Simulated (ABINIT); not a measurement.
# Tellurium (P3_121, 3 atoms a cell): G0W0 in ABINIT against the screening cutoff in the self-energy, part 2 of 2

Wanted: the cheapest screening cutoff in the self-energy that holds the gap of Tellurium (P3_121, 3 atoms a cell).

ABINIT 10.8.3; PBE and many-body steps on it, plane waves. Known limits of the many-body steps: not at the basis limit; model gap, bands may invert with spin-orbit coupling; exchange with frozen shells missing; screening runs away on this mesh; no spin-orbit coupling; coarse k mesh.

So far. Step 5 (2.8 Ha): The gap on the mesh goes from 0.17 eV to 0.47 eV, a correction of +0.29 eV. Step 6 (4 Ha): Against the run before, the gap moves by +0.022 eV.

The database entry behind the starting cell differs from later determinations by our own check (inner coordinate of an old entry), so it need not match the best structure at ambient conditions.

### 7. 6 Ha

Level of this step: G0W0 on PBE, plane waves, norm-conserving pseudopotentials (ABINIT).

run.abi reads:

```
acell 3*1.0 Angstrom
rprim 
  4.454000000025 -0.000000000006 0.000000000000
  -2.227000000008 3.857277148481 0.000000000000
  0.000000000000 0.000000000000 5.924000000000
ntypat 1
znucl 52
natom 3
typat 1 1 1
xred 
  0.269000000000 0.000000000000 0.333333333333
  0.000000000000 0.269000000000 0.666666666667
  0.731000000000 0.731000000000 -0.000000000000
pp_dirpath "pseudos"
pseudos "Te.upf"
ecut 34
ngkpt 3 3 2
nshiftk 1
shiftk 0 0 0
kptopt 1
chksymbreak 0
istwfk *1
occopt 1
irdwfk 1
optdriver 4
nband 327
gwcalctyp 0
ecutsigx 34
symsigma 1
nkptgw 2
kptgw 
  0.3333333333 0.3333333333 0.5000000000
  0.0000000000 0.0000000000 0.0000000000
bdgw 
  23 27
  22 26
ecuteps 6
irdscr 1
ppmodel 1
indata_prefix "in"
outdata_prefix "out"
tmpdata_prefix "tmp"
```

On the command line:

```bash
> OMP_NUM_THREADS=1 mpirun -n 4 abinit run.abi > log
```

Log:

```text
.Version 10.8.3 of ABINIT. v10.8.2 released Aug 2026.

 Symmetries : space group P3_1 2 1 (#152); Bravais hP (primitive hexag.)
[... echo of the input left out ...]
== DATASET  1 ==================================================================
-   mpi_nproc: 4, omp_nthreads: 1 (-1 if OMP is not activated)

--- !DatasetInfo
iteration_state: {dtset: 1, }
dimensions: {natom: 3, nkpt: 6, mband: 327, nsppol: 1, nspinor: 1, nspden: 1, mpw: 6557, }
cutoff_energies: {ecut:  34.0, pawecutdg:  -1.0, }
[...]
Band     E0 <VxcDFT>   SigX SigC(E0)      Z dSigC/dE  Sig(E)    E-E0       E
[...]
25   5.696 -12.128  -9.580  -3.288   0.781  -0.280 -12.706  -0.579   5.117
       26   5.696 -12.128  -9.580  -3.288   0.781  -0.280 -12.706  -0.579   5.117

== END DATASET(S) ==============================================================
================================================================================

 -outvars: echo values of variables after computation  --------
           etotal      0.0000000000E+00
            nband         327
             nkpt           6
          spgroup         152
 [... the other variables as echoed above ...]

 Calculation completed.
```

The job ended after 65 s (4 MPI ranks of Arm Neoverse V1, shared host; peak memory 1.8 GiB).

This step gave:

```
G0W0 gap on the points computed              : 0.5030 eV
starting gap on the mesh                     : 0.1739 eV
k of the valence top                         : 0.3333, 0.3333, 0.5
k of the conduction bottom                   : 0.3333, 0.3333, 0.5
least direct G0W0 gap on the computed points : 0.5030 eV
```

Against the run before, the gap moves by +0.014 eV.

### 8. 8 Ha

run.abi, as its differences from that of step 7:

```diff
@@ -36,3 +36,3 @@
   22 26
-ecuteps 6
+ecuteps 8
 irdscr 1
```

Log:

```text
.Version 10.8.3 of ABINIT. v10.8.2 released Aug 2026.

 Symmetries : space group P3_1 2 1 (#152); Bravais hP (primitive hexag.)
[... echo of the input left out ...]
== DATASET  1 ==================================================================
-   mpi_nproc: 4, omp_nthreads: 1 (-1 if OMP is not activated)

--- !DatasetInfo
iteration_state: {dtset: 1, }
dimensions: {natom: 3, nkpt: 6, mband: 327, nsppol: 1, nspinor: 1, nspden: 1, mpw: 6557, }
cutoff_energies: {ecut:  34.0, pawecutdg:  -1.0, }
[...]
Band     E0 <VxcDFT>   SigX SigC(E0)      Z dSigC/dE  Sig(E)    E-E0       E
[...]
25   5.696 -12.128  -9.580  -3.294   0.781  -0.280 -12.711  -0.584   5.112
       26   5.696 -12.128  -9.580  -3.294   0.781  -0.280 -12.711  -0.584   5.112

== END DATASET(S) ==============================================================
================================================================================

 -outvars: echo values of variables after computation  --------
           etotal      0.0000000000E+00
            nband         327
             nkpt           6
          spgroup         152
 [... the other variables as echoed above ...]

 Calculation completed.
```

It took 2.5 min on 4 MPI ranks; peak memory 2.6 GiB.

Numbers from this step:

* G0W0 gap on the points computed: 0.504 eV
* starting gap on the mesh: 0.1739 eV
* k of the valence top: 0.3333, 0.3333, 0.5
* k of the conduction bottom: 0.3333, 0.3333, 0.5
* least direct G0W0 gap on the computed points: 0.504 eV

Against the run before, the gap moves by +0.001 eV.

### 9. The runs together

Times are wall times on 4 MPI ranks of Arm Neoverse V1, shared host, good to a factor of about two. A run's time includes the screening step that it read.

```csv
run,mesh,bands,screening cutoff (eV),DFT gap (eV),gap on the mesh (eV),direct (eV),ε∞ used,time
0.8 Ha,3×3×2,327,21.8,0.174,0.375,0.375,1659.69,4.2 min
1.6 Ha,3×3×2,327,43.5,0.174,0.389,0.389,1659.69,4.2 min
2.8 Ha,3×3×2,327,76.2,0.174,0.467,0.467,1659.69,4.3 min
4 Ha,3×3×2,327,108.8,0.174,0.489,0.489,1659.69,4.5 min
6 Ha,3×3×2,327,163.3,0.174,0.503,0.503,1659.69,5.2 min
8 Ha,3×3×2,327,217.7,0.174,0.504,0.504,1659.69,6.6 min
```

### 10. Summary of results

* 0.8 Ha: 0.375 eV
* 1.6 Ha: 0.389 eV
* 2.8 Ha: 0.467 eV
* 4 Ha: 0.489 eV
* 6 Ha: 0.503 eV
* 8 Ha: 0.504 eV
* known limits: not at the basis limit; model gap, bands may invert with spin-orbit coupling; exchange with frozen shells missing; screening runs away on this mesh; no spin-orbit coupling; coarse k mesh

**Reading.** The setting moved: screening cutoff in the self-energy. From 0.8 Ha to 8 Ha the gap moves by +0.13 eV. It holds to 0.03 eV from 4 Ha on. Bands and screening cutoff are coupled, so a series along one setting does not show full convergence. Bands and cutoff are finite, so the gap is not at the basis limit. The miss can reach some tenths of an eV and take either sign; the mesh is an error of its own. In the G0W0 runs levels were corrected at 2 k points alone, so a gap called «on the mesh» is the least over those, and an edge elsewhere would be missed. The 3×3×2 mesh is coarse for this cell, which bears on the long-range parts of exchange and screening. With atoms this heavy and so narrow a gap, spin-orbit coupling can invert the bands. These scalar-relativistic gaps are then model values, not to be set against experiment, and a spin-orbit change taken from DFT can't simply be added. The norm-conserving file of at least one element keeps a d shell over frozen s and p shells of the same row. Exchange with those shells is missing from the self-energy, an error of 0.3 to 0.9 eV in cases checked, whose sign depends on which edge lies on those atoms. For the PBE start: On this mesh the RPA ε∞ passes 90, more than nearly any semiconductor shows; a coarse mesh does this where one point with a narrow direct gap carries much weight. The screening is then too strong, and the G0W0 gap should not be taken as the material's.

[Paths, hosts, dates, memory and timing lines, banners, echoed tables and standing remarks are left out of the program output.]

[Logs are printed without paths, hosts, clocks, repeated set-up lines and the standing remarks that a program may print on its own settings, such as how far it seeks lower states.]

[Runs of the session that timed out or met a known fault of the program may be left out.]

[Hosts, paths, dates, database ids (printed as entryN), source tags and the programs' standing remarks are cut or masked in the printed files.]

[G0W0 gaps are taken among the corrected bands and points alone; a level outside them can change the order at an edge.]

[Where the unnamed code stands beside ABINIT at settings called matched, ABINIT's density can come from a denser mesh and the files from another edition; pairs whose starting gaps differed by over 0.03 eV were left out, so agreement reads better than it is.]
